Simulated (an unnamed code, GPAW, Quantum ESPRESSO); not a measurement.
# ZrO2: valence-band photoemission, part 8 of 8

Aim: the valence spectrum of ZrO2 from He I to hard X-rays, and which orbitals make each feature.

unnamed code, Quantum ESPRESSO 7.5 and GPAW 26.7.0; DFT, LDA, plane-wave PAW, default files, scalar-relativistic (the session's first sound run).

So far. Step 7 (Quantum ESPRESSO: bands): At this level the gap is 3.28 eV on the path. Step 7 (Quantum ESPRESSO: bands): The path shows an indirect gap of 3.28 eV (valence top at X, conduction bottom at Γ). The least direct gap is 3.70 eV.

The database entry behind the starting cell differs from later determinations by our own check (about 0.5 % short), so it need not match the best structure at ambient conditions.

## Step 9: GPAW with atomic orbitals

This step: DFT, LDA, PAW datasets of GPAW, numerical atomic orbitals (LCAO), scalar-relativistic (GPAW 26.7.0).

An atomic-orbital basis pays off in large cells; this run shows what it costs in accuracy.

run.py

```python
import json
import numpy as np
from ase import Atoms
from ase.parallel import paropen
from gpaw import GPAW, PW, FermiDirac, Mixer, MixerDif, setup_paths

atoms = Atoms(['Zr', 'O', 'O'],
              cell=[[0.0, 2.535, 2.535], [2.535, 0.0, 2.535], [2.535, 2.535, 0.0]],
              scaled_positions=[[0.0, 0.0, 0.0], [0.75, 0.75, 0.75], [0.25, 0.25, 0.25]],
              pbc=(True, True, True))
params = dict(mode='lcao',
              xc='LDA',
              kpts={'size': (10, 10, 10), 'gamma': True},
              occupations=FermiDirac(0.02),
              nbands=-10,
              maxiter=200,
              txt='gs.txt',
              basis='dzp',
              h=0.2)
atoms.calc = calc = GPAW(**params)
atoms.get_potential_energy()
ef = calc.get_fermi_level()
nk, ns = len(calc.get_ibz_k_points()), calc.get_number_of_spins()
out = dict(free=atoms.get_potential_energy(force_consistent=True), ef=ef, nel=calc.get_number_of_electrons(), cell=atoms.cell[:], frac=atoms.get_scaled_positions(wrap=False),
           eig=[[calc.get_eigenvalues(k, s) for k in range(nk)] for s in range(ns)], forces=atoms.get_forces(apply_constraint=False))
dense = calc.fixed_density(kpts={'size': (14, 14, 14), 'gamma': True}, txt='dos.txt')
out['eig_dense'] = [[dense.get_eigenvalues(k, s) for k in range(len(dense.get_ibz_k_points()))] for s in range(ns)]
dos = dense.dos(shift_fermi_level=False)
e = ef + np.arange(-30, 12, 0.05)
out['e'], out['dos'] = e - ef, dos.raw_dos(e, width=0.1)
kpts = [[0.0, 0.0, 0.0], [0.033333, 0.0, 0.033333], [0.066667, 0.0, 0.066667], [0.1, 0.0, 0.1], ..., [0.5, 0.0, 0.5]]  # list cut here
bands = calc.fixed_density(kpts=kpts, symmetry='off', txt='bands.txt')
out['band_e'] = [[bands.get_eigenvalues(k, s) for k in range(len(kpts))] for s in range(ns)]
with paropen('out.json', 'w') as f:
    json.dump(out, f, default=lambda a: a.tolist())
```

On the command line:

```sh
OMP_NUM_THREADS=1 mpirun -n 2 gpaw python run.py > run.log
```

Numbers of over 12 decimals in the logs are rounded to 6 here.

Log:

```text
__  _  _
 | _ |_)|_||  |
 |__||  | ||/\| - 26.7.0

units:  Angstrom and eV
cores:  2
OpenMP: True

Versions:

Paths:

Git-hashes:

OMP_NUM_THREADS: 1

Environment variables:
  GPAW_CPUPY:          False
  GPAW_DEBUG:          False
  GPAW_MPI_BACKEND:    cgpaw
  GPAW_MPI_OPTIONS:    None
  GPAW_NO_C_EXTENSION: False
  GPAW_NO_GPU_MPI:     False
  GPAW_TRACE:          False
  GPAW_USE_GPUS:       False

Input parameters:
  mode=LCAO(),
  basis={'default': 'dzp'},
  h=0.2,
  kpts=MonkhorstPack(size=(10, 10, 10), gamma=True),
  maxiter=200,
  nbands=-10,
  occupations=Occupations(name='fermi-dirac', width=0.02, fixmagmom=False),
  xc=XC(name='LDA')

                   O

           O

       Zr

Atoms  # Å, Bohr magnetons
|   | symbol |        x |        y |        z |    initial magnetic moments |
|---|--------|----------|----------|----------|-----------------------------|
| 0 |     Zr | 0.000000 | 0.000000 | 0.000000 | ( 0.0000,  0.0000,  0.0000) |
| 1 |      O | 3.802500 | 3.802500 | 3.802500 | ( 0.0000,  0.0000,  0.0000) |
| 2 |      O | 1.267500 | 1.267500 | 1.267500 | ( 0.0000,  0.0000,  0.0000) |

Unit cell  # Å
| periodic |        x |        y |        z |  lengths |    angles |
|----------|----------|----------|----------|----------|-----------|
|      yes | 0.000000 | 2.535000 | 2.535000 | 3.585031 | 60.000000 |
|      yes | 2.535000 | 0.000000 | 2.535000 | 3.585031 | 60.000000 |
|      yes | 2.535000 | 2.535000 | 0.000000 | 3.585031 | 60.000000 |

Number of symmetries: 48
Symmetry operations  # r_c * U_cc + t_c -> r_c
|    | kind |            matrix            |
|----|------|------------------------------|
|  0 |  σ   |  1, 0, 0,  1, 0,-1,  1,-1, 0 |
|  1 |  C2  |  1, 0, 0,  1,-1, 0,  1, 0,-1 |
|  2 |  E   |  1, 0, 0,  0, 1, 0,  0, 0, 1 |
|  3 |  σ   |  1, 0, 0,  0, 0, 1,  0, 1, 0 |
|  4 |  C4  |  1, 0,-1,  1, 0, 0,  1,-1, 0 |
|  5 |  S6  |  1, 0,-1,  1,-1, 0,  1, 0, 0 |
|  6 |  σ   |  1, 0,-1,  0, 1,-1,  0, 0,-1 |
|  7 |  C3  |  1, 0,-1,  0, 0,-1,  0, 1,-1 |
|  8 |  S6  |  1,-1, 0,  1, 0, 0,  1, 0,-1 |
|  9 |  C4  |  1,-1, 0,  1, 0,-1,  1, 0, 0 |
| 10 |  C3  |  1,-1, 0,  0,-1, 1,  0,-1, 0 |
| 11 |  σ   |  1,-1, 0,  0,-1, 0,  0,-1, 1 |
| 12 |  σ   |  0, 1, 0,  1, 0, 0,  0, 0, 1 |
| 13 |  C4  |  0, 1, 0,  0, 1,-1, -1, 1, 0 |
| 14 |  C3  |  0, 1, 0,  0, 0, 1,  1, 0, 0 |
| 15 |  S6  |  0, 1, 0, -1, 1, 0,  0, 1,-1 |
| 16 |  C2  |  0, 1,-1,  1, 0,-1,  0, 0,-1 |
| 17 |  σ   |  0, 1,-1,  0, 1, 0, -1, 1, 0 |
| 18 |  S4  |  0, 1,-1,  0, 0,-1,  1, 0,-1 |
| 19 |  C4  |  0, 1,-1, -1, 1, 0,  0, 1, 0 |
| 20 |  C3  |  0, 0, 1,  1, 0, 0,  0, 1, 0 |
| 21 |  σ   |  0, 0, 1,  0, 1, 0,  1, 0, 0 |
| 22 |  S6  |  0, 0, 1,  0,-1, 1, -1, 0, 1 |
| 23 |  C4  |  0, 0, 1, -1, 0, 1,  0,-1, 1 |
| 24 |  S4  |  0, 0,-1,  1, 0,-1,  0, 1,-1 |
| 25 |  C3  |  0, 0,-1,  0, 1,-1,  1, 0,-1 |
| 26 |  C2  |  0, 0,-1,  0,-1, 0, -1, 0, 0 |
| 27 |  S6  |  0, 0,-1, -1, 0, 0,  0,-1, 0 |
| 28 |  S4  |  0,-1, 1,  1,-1, 0,  0,-1, 0 |
| 29 |  C4  |  0,-1, 1,  0, 0, 1, -1, 0, 1 |
| 30 |  C2  |  0,-1, 1,  0,-1, 0,  1,-1, 0 |
| 31 |  σ   |  0,-1, 1, -1, 0, 1,  0, 0, 1 |
| 32 |  C3  |  0,-1, 0,  1,-1, 0,  0,-1, 1 |
| 33 |  S6  |  0,-1, 0,  0, 0,-1, -1, 0, 0 |
| 34 |  S4  |  0,-1, 0,  0,-1, 1,  1,-1, 0 |
| 35 |  C2  |  0,-1, 0, -1, 0, 0,  0, 0,-1 |
| 36 |  C2  | -1, 1, 0,  0, 1, 0,  0, 1,-1 |
| 37 |  S6  | -1, 1, 0,  0, 1,-1,  0, 1, 0 |
| 38 |  S4  | -1, 1, 0, -1, 0, 1, -1, 0, 0 |
| 39 |  C3  | -1, 1, 0, -1, 0, 0, -1, 0, 1 |
| 40 |  S6  | -1, 0, 1,  0, 0, 1,  0,-1, 1 |
| 41 |  C2  | -1, 0, 1,  0,-1, 1,  0, 0, 1 |
| 42 |  C3  | -1, 0, 1, -1, 1, 0, -1, 0, 0 |
| 43 |  S4  | -1, 0, 1, -1, 0, 0, -1, 1, 0 |
| 44 |  C2  | -1, 0, 0,  0, 0,-1,  0,-1, 0 |
| 45 |  i   | -1, 0, 0,  0,-1, 0,  0, 0,-1 |
| 46 |  σ   | -1, 0, 0, -1, 1, 0, -1, 0, 1 |
| 47 |  C2  | -1, 0, 0, -1, 0, 1, -1, 1, 0 |

BZ-sampling:
  Number of BZ points: 1000
  Number of IBZ points: 47

  Monkhorst-Pack size: [10, 10, 10]
  Monkhorst-Pack shift: [0.05, 0.05, 0.05]

K-points  # in reciprocal-cell coordinates
|     |                                coordinates |     weight |
|-----|--------------------------------------------|------------|
|   0 | (  0.00000000,   0.00000000,   0.00000000) | 0.00100000 |
|   1 | (  0.10000000,   0.10000000,   0.00000000) | 0.00600000 |
|   2 | (  0.10000000,   0.10000000,   0.10000000) | 0.00800000 |
|   3 | (  0.20000000,   0.10000000,   0.10000000) | 0.01200000 |
|   4 | (  0.20000000,   0.20000000,   0.00000000) | 0.00600000 |
|   5 | (  0.20000000,   0.20000000,   0.10000000) | 0.02400000 |
|   6 | (  0.20000000,   0.20000000,   0.20000000) | 0.00800000 |
|   7 | (  0.30000000,   0.20000000,   0.10000000) | 0.02400000 |
|   8 | (  0.30000000,   0.20000000,   0.20000000) | 0.02400000 |
|   9 | (  0.30000000,   0.30000000,   0.00000000) | 0.00600000 |
| ... |                                            |            |
|  46 | (  0.50000000,   0.50000000,   0.50000000) | 0.00400000 |

basis functions: 55
Spin-components: 1 (collinear spins)
Bands:           22
Projectors:      16
Spin-degeneracy: 2
Datatype:        <class 'complex'>

  Storage: CPU
  Wave functions: 909_920 bytes (454_960 per core)

Parallelization:
  kpt:    2
  domain: 1
  band:   1

Density:
  Valence electrons: 24.0
  Components: 1
  Grid points: [16 16 16]
  Charge: 0.0  # |e|

Potential:
  Grid points: [16 16 16]

species:
  Zr:
    name:    Zirconium
    Z:       40.0
    valence: 12
    core:    28
    charge:  0.0  # [|e|]
    file:    Zr.LDA.gz
    compensation charges:
      type: gauss
      rc: 0.40  # [Å]
      lmax: 2
    cutoffs:
      filter: 2.39  # [Å]
      core: 1.59  # [Å]
    projectors
    | kind |    occ | energy [eV] | rcut [Å] |
    |------|--------|-------------|----------|
    |   4s |  2.000 |     -54.491 |    1.323 |
    |   5s |  2.000 |      -4.587 |    1.323 |
    |   4p |  6.000 |     -32.510 |    1.334 |
    |   5p |  0.000 |      -1.548 |    1.334 |
    |   4d |  2.000 |      -3.736 |    1.244 |
    |    d |        |      23.475 |    1.244 |

    LCAO basis set for Zr:
      Name: dzp
      File: Zr.dzp.basis.gz
      Number of radial functions: 11
      Number of spherical harmonics: 29
        l=0, rc=3.8594 Bohr: 4s-sz confined orbital
        l=0, rc=10.2031 Bohr: 5s-sz confined orbital
        l=1, rc=4.4531 Bohr: 4p-sz confined orbital
        l=1, rc=13.3594 Bohr: 5p-sz confined orbital
        l=2, rc=7.9062 Bohr: 4d-sz confined orbital
        l=0, rc=2.2969 Bohr: 4s-dz split-valence wave
        l=0, rc=6.2344 Bohr: 5s-dz split-valence wave
        l=1, rc=2.7344 Bohr: 4p-dz split-valence wave
[...]
| 40 |  S6  | -1, 0, 1,  0, 0, 1,  0,-1, 1 |
| 41 |  C2  | -1, 0, 1,  0,-1, 1,  0, 0, 1 |
| 42 |  C3  | -1, 0, 1, -1, 1, 0, -1, 0, 0 |
| 43 |  S4  | -1, 0, 1, -1, 0, 0, -1, 1, 0 |
| 44 |  C2  | -1, 0, 0,  0, 0,-1,  0,-1, 0 |
| 45 |  i   | -1, 0, 0,  0,-1, 0,  0, 0,-1 |
| 46 |  σ   | -1, 0, 0, -1, 1, 0, -1, 0, 1 |
| 47 |  C2  | -1, 0, 0, -1, 0, 1, -1, 1, 0 |

BZ-sampling:
  Number of BZ points: 1000
  Number of IBZ points: 47

  Monkhorst-Pack size: [10, 10, 10]
  Monkhorst-Pack shift: [0.05, 0.05, 0.05]

K-points  # in reciprocal-cell coordinates
|     |                                coordinates |     weight |
|-----|--------------------------------------------|------------|
|   0 | (  0.00000000,   0.00000000,   0.00000000) | 0.00100000 |
|   1 | (  0.10000000,   0.10000000,   0.00000000) | 0.00600000 |
|   2 | (  0.10000000,   0.10000000,   0.10000000) | 0.00800000 |
|   3 | (  0.20000000,   0.10000000,   0.10000000) | 0.01200000 |
|   4 | (  0.20000000,   0.20000000,   0.00000000) | 0.00600000 |
|   5 | (  0.20000000,   0.20000000,   0.10000000) | 0.02400000 |
|   6 | (  0.20000000,   0.20000000,   0.20000000) | 0.00800000 |
|   7 | (  0.30000000,   0.20000000,   0.10000000) | 0.02400000 |
|   8 | (  0.30000000,   0.20000000,   0.20000000) | 0.02400000 |
|   9 | (  0.30000000,   0.30000000,   0.00000000) | 0.00600000 |
| ... |                                            |            |
|  46 | (  0.50000000,   0.50000000,   0.50000000) | 0.00400000 |

basis functions: 55
Spin-components: 1 (collinear spins)
Bands:           22
Projectors:      16
Spin-degeneracy: 2
Datatype:        <class 'complex'>

  Storage: CPU
  Wave functions: 909_920 bytes (454_960 per core)

Parallelization:
  kpt:    2
  domain: 1
  band:   1

Density:
  Valence electrons: 24.0
  Components: 1
  Grid points: [16 16 16]
  Charge: 0.0  # |e|

Potential:
  Grid points: [16 16 16]

species:
  Zr:
    name:    Zirconium
    Z:       40.0
    valence: 12
    core:    28
    charge:  0.0  # [|e|]
    file:    Zr.LDA.gz
    compensation charges:
      type: gauss
      rc: 0.40  # [Å]
      lmax: 2
    cutoffs:
      filter: 2.39  # [Å]
      core: 1.59  # [Å]
    projectors
    | kind |    occ | energy [eV] | rcut [Å] |
    |------|--------|-------------|----------|
    |   4s |  2.000 |     -54.491 |    1.323 |
    |   5s |  2.000 |      -4.587 |    1.323 |
    |   4p |  6.000 |     -32.510 |    1.334 |
    |   5p |  0.000 |      -1.548 |    1.334 |
    |   4d |  2.000 |      -3.736 |    1.244 |
    |    d |        |      23.475 |    1.244 |

    LCAO basis set for Zr:
      Name: dzp
      File: Zr.dzp.basis.gz
      Number of radial functions: 11
      Number of spherical harmonics: 29
        l=0, rc=3.8594 Bohr: 4s-sz confined orbital
        l=0, rc=10.2031 Bohr: 5s-sz confined orbital
        l=1, rc=4.4531 Bohr: 4p-sz confined orbital
        l=1, rc=13.3594 Bohr: 5p-sz confined orbital
        l=2, rc=7.9062 Bohr: 4d-sz confined orbital
        l=0, rc=2.2969 Bohr: 4s-dz split-valence wave
        l=0, rc=6.2344 Bohr: 5s-dz split-valence wave
        l=1, rc=2.7344 Bohr: 4p-dz split-valence wave
        l=1, rc=8.3594 Bohr: 5p-dz split-valence wave
        l=2, rc=4.6250 Bohr: 4d-dz split-valence wave
        l=1, rc=10.2031 Bohr: p-type Gaussian polarization
      Number of RI-basis functions 0

  O:
    name:    Oxygen
    Z:       8.0
    valence: 6
    core:    2
    charge:  0.0  # [|e|]
    file:    O.LDA.gz
    compensation charges:
      type: gauss
      rc: 0.21  # [Å]
      lmax: 2
    cutoffs:
      filter: 1.17  # [Å]
      core: 0.83  # [Å]
    projectors
    | kind |    occ | energy [eV] | rcut [Å] |
    |------|--------|-------------|----------|
    |   2s |  2.000 |     -23.752 |    0.688 |
    |   2p |  4.000 |      -9.195 |    0.598 |
    |    s |        |       3.459 |    0.688 |
    |    p |        |      18.016 |    0.598 |
    |    d |        |       0.000 |    0.619 |

    LCAO basis set for O:
      Name: dzp
      File: O.dzp.basis.gz
      Number of radial functions: 5
      Number of spherical harmonics: 13
        l=0, rc=4.3438 Bohr: 2s-sz confined orbital
        l=1, rc=5.3906 Bohr: 2p-sz confined orbital
        l=0, rc=2.2969 Bohr: 2s-dz split-valence wave
        l=1, rc=2.8906 Bohr: 2p-dz split-valence wave
        l=2, rc=5.3906 Bohr: d-type Gaussian polarization
      Number of RI-basis functions 0

Reference energy: -101842.378832  # eV

eigensolver:
  <gpaw.new.lcao.eigensolver.LCAOEigensolver object at 0x4a8b05328710>
density mixing:
  MSR1-Mixer
  Pratt-step length: 0.05
  Maximum mixing coefficient: 0.75
  Old densities: 10
  SVD Regularization: 0.005
  Good broyden scale: 1.0
  Trust region scale: 1.0
  Backstep threshold: 4.0
  History deletion threshold: 6.0
  Fourier metric: weight=20.0, sigma=0.015

occupation numbers:
  Fermi-Dirac:
    width: 0.0200  # eV

FastPoissonSolver using
    Stencil: 12*3+1=37 point O(h^6) finite-difference Laplacian
    FFT axes: [np.int64(0), np.int64(1), np.int64(2)]
    FST axes: []

xc functional:
  name: None
interpolation: tri-quintic # 5. degree polynomial

convergence criteria:
- Maximum [total energy] change in last 3 cyles: 0.0005 eV / valence electron
- Maximum integral of absolute [dens]ity change: 0.0001 electrons / valence electron
- Maximum integral of absolute [eigenst]ate change: 4e-08 eV^2 / valence electron
maximum number of iterations: 200

SCF iterations
|iter     |      energy | eigst |  dens |
|---------|-------------|-------|-------|
|iter:   1|  -30.994822 |      c|       |
|iter:   2|  -30.401293 |      c| -0.94 |
|iter:   3|  -28.885461 |      c| -0.99 |
|iter:   4|  -28.858765 |      c| -1.55 |
|iter:   5|  -28.852319 |      c| -1.81 |
|iter:   6|  -28.851753c|      c| -2.84 |
|iter:   7|  -28.851730c|      c| -3.31 |
|iter:   8|  -28.851730c|      c| -4.34c|

Converged in 8 steps
Energy contributions relative to reference atoms: (reference = -101842.378832)

Energy contributions:
  Kinetic:          25.862265
  Coulomb:         -28.661186
  Zero:              1.065274
  External:          0.000000
  Xc:              -27.118083
  Entropy:          -0.000000
  Spinorbit:         0.000000
  ----------------------------
  Free energy:     -28.851730
  Extrapolated:    -28.851730

dipole moment: (-18.545043, -18.545043, -18.545043)  # |e|*Ang

Fermi level: 8.981
Eigenvalues  # (at kpt = [0.000, 0.000, 0.000])
| band index |      eig [eV] | occ [0-2] |
|------------|---------------|-----------|
|          0 |       -39.957 |     2.000 |
|        ... |               |           |
|          4 |       -10.072 |     2.000 |
|          5 |        -7.320 |     2.000 |
|          6 |         2.597 |     2.000 |
|          7 |         2.597 |     2.000 |
|          8 |         2.620 |     2.000 |
|          9 |         7.497 |     2.000 |
|         10 |         7.497 |     2.000 |
|         11 |         7.541 |     2.000 |
|         12 |        11.177 |     0.000 |
|         13 |        11.177 |     0.000 |
|         14 |        14.480 |     0.000 |
|         15 |        17.495 |     0.000 |
|         16 |        17.495 |     0.000 |
|         17 |        17.527 |     0.000 |
|         18 |        22.292 |     0.000 |
|         19 |        22.292 |     0.000 |
|        ... |               |           |
|         21 |        31.412 |     0.000 |

Gap: 3.108 eV
Transition (v -> c):
  (s=0, k=41, n=11, [0.50, 0.50, 0.00]) -> (s=0, k=0, n=12, [0.00, 0.00, 0.00])
Direct/indirect transitions are different
Direct gap: 3.579 eV
Transition at: (s=0, k=41, n=11, [0.50, 0.50, 0.00])

Forces  # eV/Ang
|       x |        y |        z |
|---------|----------|----------|
| 0.00000 | -0.00000 | -0.00000 |  # Zr   0
| 0.00000 | -0.00000 | -0.00000 |  # O    1
| 0.00000 |  0.00000 |  0.00000 |  # O    2

```

Numbers from this step:

```
free energy                  : -28.85 eV
Fermi energy                 : 8.981 eV
gap on the path              : 3.108 eV
least direct gap on the path : 3.579 eV
gap from the DOS mesh        : 3.108 eV
```

Electronic bands along the path, in eV, zero at the valence-band maximum; v1 is the highest filled band, c1 the lowest empty one:

```csv
point,v4,v3,v2,v1,c1,c2,c3
Γ,-5.45,-0.57,-0.57,-0.53,3.11,3.11,6.41
0.47 of the way,-3.66,-3.40,-0.58,-0.55,3.69,4.01,8.01
X,-3.27,-1.63,-1.61,0.00,3.58,4.56,5.81
0.47 of the way,-3.28,-1.80,-1.53,-0.06,3.71,4.56,5.87
U,-3.23,-2.35,-1.29,-0.34,3.87,4.58,6.15
jump to K,-3.23,-2.35,-1.29,-0.34,3.87,4.58,6.15
0.47 of the way,-2.97,-2.69,-2.39,-0.53,3.62,4.41,6.83
Γ,-5.45,-0.57,-0.57,-0.53,3.11,3.11,6.41
0.53 of the way,-3.80,-1.78,-1.45,-1.45,3.90,3.90,6.64
L,-2.62,-2.59,-1.71,-1.71,3.79,3.79,6.06
0.53 of the way,-3.42,-2.17,-1.23,-1.18,4.00,4.24,6.13
W,-2.49,-2.49,-1.49,-0.19,4.32,4.39,6.28
0.53 of the way,-3.08,-1.85,-1.56,-0.08,3.85,4.55,5.91
X,-3.27,-1.63,-1.61,0.00,3.58,4.56,5.81
```

The electronic bands as a text plot (rows in eV, shown from -6.2 to 5.8 only):

```
    5.6 |            +
    5.1 |
    4.6 |          ++++++++++++++                       +++++++++
    4.1 |    ++++++      ++      ++         +++++  +++++++ +++
    3.6 | +++++   +++++++  ++++++++++    +++     ++           +++
    3.1 |+++                         ++++
    2.6 |
    2.1 |
    1.6 |
    1.1 |
    0.6 |
    0.1 |           *****                                 *******
   -0.4 |*******   *     **   ***********               **
   -0.9 | *     ***       ****      **   **           **
   -1.4 |  *      ********  **    **       *****  ***** *********
   -1.9 |   *    *     **     *  **          ** *******     ****
   -2.5 |    *  *        **    **              *****   *****
   -3.0 |      *          *******              **  **   *   ***
   -3.5 |     *    *******  ***              **      ***      ***
   -4.0 |      * **      **** ** *          *        *       *
   -4.5 |    * **               * **      **  ******* ***  **
   -5.0 |  ****  *         **********    *****       ******
   -5.5 |****     *      **        *******                 **
   -6.0 |          ******                                    ****
         Γ           X  U|K            Γ         L        W     X
```

The DOS has structure finer than the step of the table below, so its rows give means over 0.5 eV, whole bins alone (the curve runs from -19.2 to 7.96 eV). Peaks (eV: height): -16.54: 3.63, -16.14: 5.07, -4.84: 4.18, -4.24: 2.79, -1.24: 4.53, 3.86: 5.14, 6.16: 3.20.

The DOS by E, zero at the valence-band maximum; means over each step:

```csv
E (eV),DOS (states/eV/cell)
-18.5,3.6e-4
-18.0,0.102
-17.5,0.365
-17.0,1.38
-16.5,2.76
-16.0,3.20
-15.5,0.184
-15.0,2.9e-4
-14.5,0
-14.0,0
-13.5,0
-13.0,0
-12.5,0
-12.0,0
-11.5,0
-11.0,0
-10.5,0
-10.0,0
-9.5,0
-9.0,0
-8.5,0
-8.0,0
-7.5,0
-7.0,0
-6.5,0.00327
-6.0,0.232
-5.5,0.747
-5.0,2.85
-4.5,2.36
-4.0,2.42
-3.5,2.20
-3.0,1.50
-2.5,1.70
-2.0,2.17
-1.5,2.95
-1.0,3.06
-0.5,1.58
0.0,0.226
0.5,2.0e-5
1.0,0
1.5,0
2.0,0
2.5,0
3.0,0.0407
3.5,1.32
4.0,4.49
4.5,2.14
5.0,0.00528
5.5,0.00534
6.0,1.45
6.5,2.12
7.0,2.08
7.5,2.41
```

## Step 10: The programs side by side

Same cell, functional and SCF mesh; potentials, basis and cutoffs are each program's own. Levels count from each run's own zero. The LCAO run uses a double-zeta polarised basis, which isn't converged: its levels can miss those of plane waves by tenths of an eV or more, filled ones included.

```csv
quantity,unnamed code,QE,GPAW,GPAW LCAO
gap on the path (eV),3.28,3.28,3.24,3.11
```

## Step 11: What came out

| Property | Result |
| --- | --- |
| least gap on the mesh and the path | 3.28 eV |
| strongest listed peak within 13 eV of the zero, at 1486.7 eV | 4.8 eV binding, mostly Zr 4d |
| strongest listed peak within 13 eV of the zero, at 21.2 eV | 4.8 eV binding, mostly O 2p |
| Zr 4d centre of the filled part | -6.27 eV (2.2 states an atom) |
| LDA (3.8 s on 2 threads) | gap 3.28 eV, highest Al Kα peak within 13 eV at 4.8 eV (Zr 4d) |
| PBEsol (3.8 s on 2 threads) | gap 3.32 eV, highest Al Kα peak within 13 eV at 4.7 eV (Zr 4d) |
| qe | gap 3.28 eV, highest Al Kα peak within 13 eV at 4.6 eV (Zr 4d) |

What this shows: ZrO2 is an insulator or semiconductor at the base level (gap 3.28 eV), and its valence spectrum changes with photon energy as the shells' cross sections do. At 21.2 eV the valence spectrum has its highest listed peaks within 10.8 eV at 1.2 eV (O 2p), 3.4 eV (O 2p), 4.1 eV (O 2p) and 4.8 eV (O 2p). At 1486.7 eV the valence spectrum has its highest listed peaks within 13 eV at 1.2 eV (mixed, O 2p leading), 3.4 eV (Zr 4d), 4.1 eV (Zr 4d) and 4.8 eV (Zr 4d), and the deeper Zr 4p line at 25.9 eV is higher still (without the spin–orbit splitting that a measurement shows). The shell named is the one with most of the intensity, cross sections included, not always the one with most states there. With PBEsol, the gap on the path moves from 3.28 to 3.32 eV. The plane-wave programs agree on the gap on the path to 0.04 eV. At 21.2 eV the area is led by O 2p (73 %), at 9251.7 eV by Zr 4p (86 %), a shell that the model's window at 21.2 eV leaves out. Kohn–Sham levels aren't quasiparticle energies, so peak positions are approximate. Each run has its own recipe for the spectra (widths, photon energies, in some runs the light), so peak heights and places can differ between runs for that reason too. Semilocal Kohn–Sham gaps are too small as a rule.

[Logs are printed without paths, hosts, clocks, repeated set-up lines and the standing remarks that a program may print on its own settings, such as how far it seeks lower states.]

[Hosts, paths, dates, database ids (printed as entryN), source tags and the programs' standing remarks are cut or masked in the printed files.]

[Maps of the electrostatic potential energy from the unnamed code leave out the sawtooth potential of an applied field or a dipole correction, so their vacuum need not be flat; work functions include it.]

[Peak lists hold at most the 14 tallest peaks of each spectrum; further lines can be left out.]
